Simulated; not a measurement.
# The complex V_Si-V_C (Si site 2) axial in SiC (P6_3mc) at charge 0, part 2 of 2

One charge state (0) of a complex in SiC (P6_3mc), run in a cell of 96 host atoms with 1 Si and 1 C taken out.

Plane-wave PAW DFT, PBE; relaxation and single points of a defect supercell.

So far: Set-up; Geometry, PBE.

### Step 3. Single point on the relaxed structure

Level of this step: plane-wave PAW DFT, PBE; single point of a neutral defect supercell on the structure relaxed with PBE.

This run also reports how far each state near the gap is spread, and the spin density at the nuclei.

Input file q0_M2.point/input.yaml:

```yaml
crystal:
  checkpoint: "../q0_M2.relax_smeared.run"
  host: checkpoint
basis:
  ecutwfc: 420
  xc_grid: 2
hamiltonian:
  xc: pbe
kpoints:
  mp_grid: { grid: [1, 1, 1] }
magnetization:
  spin_polarized: true
  initial_magnetization: 2
  spin_locking: { lock_magnetization: hard }
scf:
  occupations: { method: fermi_dirac, width: 0.01 }
  max_iter: 60
output:
  forces: true
  eigenvalues: true
  charged_corrections:
    epsilon: [7.02, 7.02, 7.32]
    static_epsilon: [10.34, 10.34, 11.03]
    defect_position: [0.666667, 0.5, 0.843921]
  eigenstates: { localisation: true }
  populations: true
  efg: {}
  band_densities: [{ bands: [v1, v1] }, { bands: [c1, c1] }]
  write_density: true
  write_potential: true
  volumetric_format: npy
checkpoint:
  read: "../q0_M2.relax_smeared.run"
  write: "../q0_M2.point.run"
  compress: false
  write_wavefunctions: false
  write_every: 100000
```

Command:

```console
> dft run input.yaml --threads 4 --pin off --max-ram 9420MiB --backend cpu --events-out ev --progress --plain --runs-dir out
```

Numbers of over 12 decimals in the logs are rounded to 6 here.

Log:

```text
[...]
Warning: the atoms were moved onto the symmetric positions of the space group found under crystal.symmetry.tolerance 1.0e-5 (fractional; [...]
Warning: at least one further symmetry operation maps every atom of the structure, as the run holds it, onto an atom to within 4.01e-5 (fractional), and is not used: no operation is sought that the atoms, as the run holds them, miss by more than 2.00e-5, [...]
Warning: checkpoint.read: the run can stay near the saved state's solution: 35 site(s) moved relative to the saved geometry (max |Δs| = 7.563e-6 fractional); [...]
crystal.checkpoint: the structure is that of <dir>, a `relax` run, at its step 6: its result, under pbe at a charge of 0 e; 94 atoms read, 0 with a starting moment; crystal.structure_sha256 for this input is
[...]
Crystal: 94 atoms, lattice volume = 1007.783 Å³
Basis set: ecut = 420 eV, 19671 PW (Γ), exchange–correlation on 144×144×144 points (8 copies of the dense FFT grid, shifted against one another)
Bands: 283, of which v1, the nominal top of the filled ones, is band 188 counted from 1 (187 counted from 0)
Symmetry: 2 space group operations
[...]
k-points: 1
[...]
Starting moments: Σ|m| = 2 μB on 94 of 94 sites; this step starts from the density that it was given
[...]
iter 1 solved again at ethr=9.53e-8 eV; its pass at ethr=3.10e-3 eV (dr2=3.58e-4 eV) is discarded
SCF iter   1: F=—  HF=-41688.593717 eV  |F-HF|=—  |Δ(HF+E_count)|=         —  Δρ=1.42e-6 (↑1.42e-6 ↓1.42e-6)  dr2=9.53e-9  dr2_m=1.68e-8  M=2.000 μB ∫|m|=2.170 μB  β_m=0.30  ethr=9.53e-8  ⟨swp⟩=8.0  Hψ=4950  notcnv=0
eigensolver tolerance schedule: the retry pair's looser diagonalisation over-reported the residual by 37598.77 of it (diagonalisation noise at an unbounded share of the residual, at the tolerance the schedule requests for it); [...]
[...]
SCF iter   2: F=—  HF=-41688.594695 eV  |F-HF|=—  |Δ(HF+E_count)|=   9.78e-4  Δρ=9.80e-7 (↑9.78e-7 ↓9.80e-7)  dr2=3.64e-9  dr2_m=8.24e-9  M=2.000 μB ∫|m|=2.170 μB  β_m=0.54  ethr=2.53e-12  ⟨swp⟩=12.0  Hψ=4418  notcnv=0
SCF iter   3: F=-41688.594695 eV  HF=-41688.594695 eV  |F-HF|=5.82e-10  |Δ(HF+E_count)|=   1.32e-8  Δρ=2.99e-7 (↑2.99e-7 ↓2.96e-7)  dr2=1.94e-9  dr2_m=4.91e-10  M=2.000 μB ∫|m|=2.170 μB  ethr=1.00e-12  ⟨swp⟩=7.0  Hψ=2426  notcnv=0
SCF 1 converged in 3 iterations: F = -41688.594695 eV  dr2 = 1.94e-9
[...]
SCF converged after 3 iterations
Magnetization: 2.0000 μB (189.0000 up, 187.0000 down)
Absolute magnetization: 2.1729 μB (∫|ρ↑−ρ↓|, with the PAW one-centre terms)
[...]
Per-site moments (μB) at R_I (Å): [(-0.000164676, 0.781682), (-0.00016466, 0.781684), (8.808920974293126e-5, 0.780557), [... 91 left out ...]
Free energy (F): -41688.594695 eV
[...]
Internal energy: -41688.594695 eV  (E = F + TS)
E sigma→0 (E₀):  -41688.594695 eV
Fermi energy:    9.984469 (↑ 10.327270, ↓ 9.813466) eV
[...]
--- Forces (eV/Å), atoms counted from 1 ---
  atom   1  Si     0.00032398     0.00003946     0.00041740
  atom   2  Si    -0.00017328     0.00013546     0.00040151
  [... 6 atoms left out ...]
  atom   9  Si    -0.00089222     0.00194772    -0.00073866
  [... 14 atoms left out ...]
  atom  24  C      0.00163960     0.00241575     0.00028112
  [... 34 atoms left out ...]
  atom  59  Si    -0.00235175     0.00135779     0.00093336
  [... 5 atoms left out ...]
  atom  65  C     -0.00083362     0.00048129     0.00269458
  [... 4 atoms left out ...]
  atom  70  C     -0.00136108     0.00184352     0.00025006
  [... 10 atoms left out ...]
  atom  81  Si     0.00135260    -0.00008929     0.00098029
  [... 1 atom left out ...]
  atom  83  Si     0.00075363    -0.00112674     0.00098029
  [... 3 atoms left out ...]
  atom  87  C      0.00110861     0.00042793     0.00266339
  [... 1 atom left out ...]
  atom  89  C      0.00018370    -0.00117405     0.00266339
  [... 3 atoms left out ...]
  atom  93  C      0.00314016     0.00021812     0.00020754
  [... 1 atom left out ...]
  max |Σ_I F_I| component: 1.39e-5 eV/Å
--- PAW observables at the nuclei: V_zz in 10²¹ V/m², potentials from the cell's mean, atoms counted from 1 ---
  [... 16 lines on atoms farther from the defect left out ...]
  atom   9  Si V_zz =    -2.170133   η = 0.3473   by run symmetry: allowed
            electrostatic potential = -1361.773011 V   contact ρ = 12806.939616 e/Å³   contact ρ_s (e/Å³): all electrons -0.096522, valence -0.094232
  [... 28 lines on atoms farther from the defect left out ...]
  atom  24  C  V_zz =    +0.851257   η = 0.4005   by run symmetry: allowed
[...]
atom  59  Si V_zz =    +6.280187   η = 0.0102   by run symmetry: allowed
[...]
atom  65  C  V_zz =    +1.993320   η = 0.1017   by run symmetry: allowed
[...]
atom  70  C  V_zz =    +0.850784   η = 0.4010   by run symmetry: allowed
[...]
atom  81  Si V_zz =    +6.272255   η = 0.0100   by run symmetry: allowed
[...]
atom  83  Si V_zz =    +6.272255   η = 0.0100   by run symmetry: allowed
[...]
atom  87  C  V_zz =    +1.993591   η = 0.1016   by run symmetry: allowed
[...]
atom  89  C  V_zz =    +1.993591   η = 0.1016   by run symmetry: allowed
[...]
atom  93  C  V_zz =    +0.851108   η = 0.4006   by run symmetry: allowed
[...]
--- Band table (eV) ---
[...]
--- Löwdin populations: 94 sites ---
  site symbol       q [e]    m [muB]
     0     Si      2.9389    -0.0011
     1     Si      2.9389    -0.0011
  [... 6 atoms left out ...]
     8     Si      2.9397    -0.0098
  [... 14 atoms left out ...]
    23      C      4.9546     0.0042
  [... 34 atoms left out ...]
    58     Si      3.1467     0.0065
  [... 5 atoms left out ...]
    64      C      4.8661     0.5303
  [... 4 atoms left out ...]
    69      C      4.9546     0.0042
  [... 10 atoms left out ...]
    80     Si      3.1469     0.0065
  [... 1 atom left out ...]
    82     Si      3.1469     0.0065
  [... 3 atoms left out ...]
    86      C      4.8661     0.5303
  [... 1 atom left out ...]
    88      C      4.8661     0.5303
  [... 3 atoms left out ...]
    92      C      4.9546     0.0042
  [... 1 atom left out ...]
  spilling = 0.009910 (of n_electrons = 376.000000)
--- Band densities, each state counted as filled ---
  window                                       electrons  max residual (eV)  cut levels
  bands: [v1, v1]                    1.000000 + 1.000000             1.0e-4           2
  bands: [c1, c1]                    1.000000 + 1.000000             1.0e-4           2
```

The job ended after 30 s (4 threads of Arm Neoverse V2, shared host; peak memory 1.7 GiB; 1.9 min of CPU time).

States next to the filling edge at the first k-point, on the run's own zero (eigenstates.tsv). The participation number counts the atoms that a state is spread over, of 94; bands count from 0.

| spin | band | energy (eV) | occupation | participation | largest share on | share |
| --- | --- | --- | --- | --- | --- | --- |
| down | 181 | 8.415 | 1.00 | 45.1 | C88 | 0.05 |
| down | 182 | 8.415 | 1.00 | 45.1 | C18 | 0.05 |
| down | 183 | 8.899 | 1.00 | 53.0 | C91 | 0.04 |
| down | 184 | 8.899 | 1.00 | 53.0 | C67 | 0.04 |
| down | 185 | 8.966 | 1.00 | 71.9 | C18 | 0.02 |
| down | 186 | 9.227 | 1.00 | 11.8 | C65 | 0.16 |
| down | 187 | 10.407 | 0.00 | 6.3 | C65 | 0.36 |
| down | 188 | 10.407 | 0.00 | 6.3 | C87 | 0.27 |
| down | 189 | 11.118 | 0.00 | 23.7 | Si59 | 0.14 |
| down | 190 | 11.119 | 0.00 | 23.8 | Si81 | 0.12 |
| down | 191 | 11.322 | 0.00 | 67.9 | Si4 | 0.02 |
| up | 183 | 8.640 | 1.00 | 20.9 | C65 | 0.11 |
| up | 184 | 8.844 | 1.00 | 49.9 | C91 | 0.04 |
| up | 185 | 8.844 | 1.00 | 49.9 | C67 | 0.04 |
| up | 186 | 8.952 | 1.00 | 70.0 | C13 | 0.02 |
| up | 187 | 9.562 | 1.00 | 7.0 | C65 | 0.34 |
| up | 188 | 9.562 | 1.00 | 7.0 | C87 | 0.26 |
| up | 189 | 11.093 | 0.00 | 19.3 | Si59 | 0.16 |
| up | 190 | 11.093 | 0.00 | 19.3 | Si81 | 0.14 |
| up | 191 | 11.316 | 0.00 | 68.5 | Si4 | 0.02 |
| up | 192 | 11.441 | 0.00 | 33.6 | Si59 | 0.12 |
| up | 193 | 11.441 | 0.00 | 33.6 | Si81 | 0.09 |

Under PBE at the zone centre alone, the highest filled state is spin up, spread over 7 of 94 atoms, and the lowest empty one, 0.85 eV above it, is spin down, spread over 6 of 94 atoms.

Valence electrons by atom (Löwdin), nearest atoms first, with the excess over far atoms of the same element, which can also hold differences between inequivalent host sites (the log counts sites from 0):

| atom | distance from the centre (Å) | electrons | excess |
| --- | --- | --- | --- |
| Si81 | 2.40 | 3.147 | 0.199 |
| Si59 | 2.41 | 3.147 | 0.199 |
| Si83 | 2.41 | 3.147 | 0.199 |
| C87 | 2.51 | 4.866 | -0.108 |
| C65 | 2.51 | 4.866 | -0.108 |
| C89 | 2.52 | 4.866 | -0.108 |
| C24 | 3.20 | 4.955 | -0.019 |
| C93 | 3.20 | 4.955 | -0.019 |

The largest moments in the atoms' spheres: C89 0.28, C87 0.28, C65 0.28, C16 0.03, C42 0.03, C41 0.03 μB.

Contact couplings A = (2/3) μ0 ge μB gN μN ρs / (2S h), for each element's most abundant magnetic isotope:

| atom | isotope | distance from the centre (Å) | contact spin density (e/Å³) | A (MHz) |
| --- | --- | --- | --- | --- |
| C65 | 13C | 2.51 | 0.648 | 54.0 |
| C87 | 13C | 2.51 | 0.648 | 54.0 |
| C89 | 13C | 2.52 | 0.648 | 54.0 |
| Si73 | 29Si | 3.89 | -0.146 | 9.6 |
| Si75 | 29Si | 3.90 | -0.146 | 9.6 |
| Si50 | 29Si | 3.89 | -0.146 | 9.6 |
| Si9 | 29Si | 3.21 | -0.0965 | 6.4 |
| Si31 | 29Si | 3.22 | -0.0965 | 6.4 |
| Si79 | 29Si | 3.21 | -0.0965 | 6.4 |
| Si80 | 29Si | 3.22 | -0.0965 | 6.4 |

Spin density in the ac plane at fractional y = 0.500, through the centre, with atoms of Si and C within 0.45 Å of it.

Values in e/Å³, 13 rows by 16 columns, each cell a mean:
```
0.00 0.00 0.00 0.00 0.00 0.00 0.00 0.00 0.00 0.00 0.00 0.00 0.00 0.00 0.00 0.00
0.00 0.00 0.00 0.00 0.00 0.00 0.00 0.00 0.00 0.00 0.00 0.00 0.00 0.00 0.00 0.00
0.00 0.00 0.00 0.00 0.00 0.00 0.00 0.00 0.03 0.01 0.00 0.00 0.00 0.00 0.00 0.00
0.00 0.00 0.00 0.00 0.00 0.00 0.05 0.09 0.30 0.08 0.00 0.00 0.00 0.00 0.00 0.00
0.00 0.00 0.00 0.00 0.00 0.01 0.07 0.17 0.16 0.06 0.00 0.00 0.00 0.00 0.00 0.00
0.00 0.00 0.00 0.00 0.00 0.00 0.01 0.01 0.00 0.01 0.00 0.00 0.00 0.00 0.00 0.00
0.00 0.00 0.00 0.00 0.00 0.01 0.01 0.00 0.00 0.00 0.00 0.00 0.00 0.00 0.00 0.00
0.00 0.00 0.00 0.00 0.01 0.01 0.01 0.00 0.00 0.00 0.00 0.00 0.00 0.00 0.00 0.00
0.00 0.00 0.00 0.00 0.01 0.00 0.00 0.00 0.00 0.00 0.00 0.00 0.00 0.00 0.00 0.00
0.00 0.00 0.00 0.00 0.00 0.00 0.00 0.00 0.00 0.00 0.00 0.00 0.00 0.00 0.00 0.00
0.00 0.00 0.00 0.00 0.00 0.00 0.00 0.00 0.00 0.00 0.00 0.00 0.00 0.00 0.00 0.00
0.00 0.00 0.00 0.00 0.00 0.00 0.00 0.00 0.00 0.00 0.00 0.00 0.00 0.00 0.00 0.00
0.00 0.00 0.00 0.00 0.00 0.00 0.00 0.00 0.00 0.00 0.00 0.00 0.00 0.00 0.00 0.00
```
Columns run along a (10.7 Å), rows up along c (10.1 Å). Atoms in or near the plane, at fractional coordinates: Si at (0.00, 0.50), Si at (0.33, 0.25), Si at (0.17, 0.75), Si at (0.00, 0.00), C at (0.00, 0.19), C at (0.00, 0.69), C at (0.33, 0.44), C at (0.17, 0.94), Si at (0.50, 0.50), Si at (0.83, 0.25), Si at (0.50, 0.00), C at (0.50, 0.19), C at (0.49, 0.68), C at (0.83, 0.44).

Valence density in the ac plane at fractional y = 0.500, through the centre, with atoms of Si and C within 0.45 Å of it. It is the smooth field of the valence electrons, not physical close to the nuclei.

Values in e/Å³, 13 rows by 16 columns, each cell a mean:
```
0.3 0.8 1.6 1.3 0.3 0.1 0.2 0.3 0.2 0.2 0.1 0.1 0.1 0.1 0.2 0.3
0.2 0.4 1.1 0.9 0.2 0.1 0.1 0.1 0.1 0.1 0.0 0.0 0.0 0.0 0.1 0.1
0.3 0.3 0.4 0.3 0.2 0.1 0.1 0.3 0.2 0.1 0.0 0.0 0.0 0.0 0.1 0.3
1.4 0.8 0.2 0.3 0.2 0.1 0.4 1.2 1.1 0.2 0.0 0.0 0.1 0.1 0.3 1.1
1.4 0.5 0.2 0.2 0.1 0.1 0.3 1.3 1.3 0.3 0.1 0.1 0.1 0.1 0.2 1.0
0.5 0.2 0.1 0.1 0.1 0.2 0.2 0.5 0.5 0.2 0.1 0.1 0.1 0.2 0.2 0.5
0.2 0.3 0.1 0.2 0.6 1.1 0.8 0.4 0.2 0.3 0.1 0.2 0.7 1.2 0.9 0.4
0.2 0.2 0.1 0.1 0.8 1.6 1.0 0.3 0.2 0.2 0.1 0.1 0.8 1.6 1.0 0.3
0.1 0.1 0.1 0.1 0.4 0.8 0.4 0.2 0.1 0.1 0.1 0.1 0.4 0.8 0.4 0.2
0.8 0.3 0.1 0.1 0.3 0.2 0.4 0.7 0.8 0.3 0.1 0.1 0.3 0.2 0.5 0.7
1.6 0.5 0.1 0.1 0.3 0.2 0.6 1.4 1.6 0.5 0.1 0.1 0.3 0.2 0.6 1.4
0.9 0.3 0.1 0.1 0.1 0.1 0.2 0.7 0.9 0.3 0.1 0.1 0.1 0.1 0.2 0.7
0.3 0.4 0.5 0.4 0.2 0.1 0.2 0.3 0.3 0.3 0.2 0.1 0.1 0.1 0.2 0.3
```
Columns run along a (10.7 Å), rows up along c (10.1 Å). Atoms in or near the plane, at fractional coordinates: Si at (0.00, 0.50), Si at (0.33, 0.25), Si at (0.17, 0.75), Si at (0.00, 0.00), C at (0.00, 0.19), C at (0.00, 0.69), C at (0.33, 0.44), C at (0.17, 0.94), Si at (0.50, 0.50), Si at (0.83, 0.25), Si at (0.50, 0.00), C at (0.50, 0.19), C at (0.49, 0.68), C at (0.83, 0.44).

Electrostatic potential energy in the ac plane at fractional y = 0.500, through the centre, with atoms of Si and C within 0.45 Å of it. With pseudopotentials it is smooth inside the atoms' cores, unlike the true potential.

Ten even steps from '_' (-56 eV) to '@' (15 eV), each cell a mean:
```
__--**##--..==%%@@@@@@@@%%++....--**%%@@@@@@@@@@@@@@@@%%++..
++**%%**..__--%%@@@@@@@@@@%%**++##%%@@@@@@@@@@@@@@@@@@@@%%**
%%%%@@%%++==##@@@@@@@@@@@@@@%%%%@@@@@@@@@@@@@@@@@@@@@@@@@@%%
@@@@@@%%####%%%%@@@@@@@@@@@@@@@@@@@@@@@@@@@@@@@@@@@@@@@@@@@@
@@@@%%**==--++##@@@@@@@@@@@@@@@@@@@@@@@@@@@@@@@@@@@@@@@@@@@@
##%%%%==..__::**%%@@@@@@@@@@%%%%@@@@@@@@@@@@@@@@@@@@@@@@@@%%
..==##++..__::**%%@@@@@@@@**::--##@@@@@@@@@@@@@@@@@@@@@@##--
__--####**++**%%@@@@@@@@%%==____++@@@@@@@@@@@@@@@@@@@@@@**..
==##%%@@%%%%%%@@@@@@@@@@@@##====##@@@@@@@@@@@@@@@@@@@@@@%%++
##%%%%@@@@@@@@@@@@@@@@@@@@%%####%%@@@@@@@@@@@@@@@@@@@@@@%%##
--++##%%@@@@@@@@@@@@@@@@%%**----==##@@@@@@@@@@@@@@@@@@%%**--
__::**%%@@@@@@@@@@%%##%%%%==____::**%%@@@@@@@@@@%%##%%%%==__
..--**%%@@@@@@@@##--..++##++::..--**%%@@@@@@@@##--..++##++..
++**%%@@@@@@@@@@**..__--##%%**++**%%@@@@@@@@@@**..__--####**
%%%%@@@@@@@@@@@@%%++==**%%@@%%%%@@@@@@@@@@@@@@%%++==##%%@@%%
@@@@@@@@@@@@@@@@%%%%##%%@@@@@@@@@@@@@@@@@@@@@@%%####%%%%@@@@
@@@@@@@@@@@@@@%%**----++##@@@@@@@@@@@@@@@@@@%%**--::==##@@@@
##%%@@@@@@@@@@%%==____::**%%%%##%%@@@@@@@@@@%%==____::**%%%%
..++%%@@@@@@@@%%++..__--**##--..==%%@@@@@@@@%%++....--**##--
__--%%@@@@@@@@@@##**++**%%**..__--%%@@@@@@@@@@%%**++**%%**..
==**@@@@@@@@@@@@@@%%%%%%@@%%++==**%%@@@@@@@@@@@@%%%%%%@@%%++
##%%@@@@@@@@@@@@@@@@@@@@@@%%####%%%%@@@@@@@@@@@@@@@@@@@@%%##
--==##@@@@@@@@@@@@@@@@@@%%**--::==##@@@@@@@@@@@@@@@@@@%%**--
__::**%%%%##%%@@@@@@@@@@##==____..**%%@@@@@@@@@@@@@@@@%%==__
```
Columns run along a (10.7 Å; values clipped at the 3rd and 97th percentile), rows up along c (10.1 Å). Atoms in or near the plane, at fractional coordinates: Si at (0.00, 0.50), Si at (0.33, 0.25), Si at (0.17, 0.75), Si at (0.00, 0.00), C at (0.00, 0.19), C at (0.00, 0.69), C at (0.33, 0.44), C at (0.17, 0.94), Si at (0.50, 0.50), Si at (0.83, 0.25), Si at (0.50, 0.00), C at (0.50, 0.19), C at (0.49, 0.68), C at (0.83, 0.44).

From the caveats of place-levels on the PBE run of this state at the zone centre alone, each cut to its opening words:

- charge 0 (2 μB): its only k-point is the zone centre, where a defect's energies can be off by tenths of an eV or more
- charge 0 (2 μB): flagged: stability check not made

### Step 4. Outcome

| Item | Value |
| --- | --- |
| charge | 0 |
| total moment | 2.00 μB, locked in the input |
| energy gained in the first finished relaxation of this state as set up | 3.29 eV, from the randomly displaced start |
| largest displacement from the ideal sites | 0.13 Å |
| atoms nearest to the centre | Si 2.40, Si 2.41, Si 2.41, C 2.51, C 2.51, C 2.52 Å |
| highest filled state at the first k-point | spin up, spread over 7 of 94 atoms |
| lowest empty state at the first k-point | 0.85 eV above it, spin down, spread over 6 of 94 atoms |
| largest contact hyperfine coupling | 54 MHz (13C, C65) |

At charge 0 the cell relaxes by 3.29 eV from its start (a figure that depends in part on that start) in its first finished relaxation; after the last one (PBE) atoms stand up to 0.13 Å from the ideal sites; at the first k-point the highest filled state is spread over 7 of 94 atoms and the lowest empty one lies 0.85 eV above it. place-levels (PBE) holds charge 0 at 2 μB. The energy fell by 3.290 eV from the randomly displaced start; against the sites as typed, C89 ends farthest off, by 0.13 Å, once the mean shift is taken out. Keep in mind: sampling at the zone centre alone can move energies of charged and open-shell states by tenths of an eV or more in cells of this size; PBE makes the gap too small and tends to spread out bound carriers.

[Logs are printed without paths, hosts, clocks, repeated set-up lines and the standing remarks that a program may print on its own settings, such as how far it seeks lower states.]

[Hosts, paths, dates, database ids (printed as entryN), source tags and the programs' standing remarks are cut or masked in the printed files.]

[A defect's name tells the site on which it was built; relaxed atoms can leave that site.]

[For some hosts the program warned that the k-mesh of the response run may be too coarse for force constants and the static dielectric constant; such warnings are not shown here.]
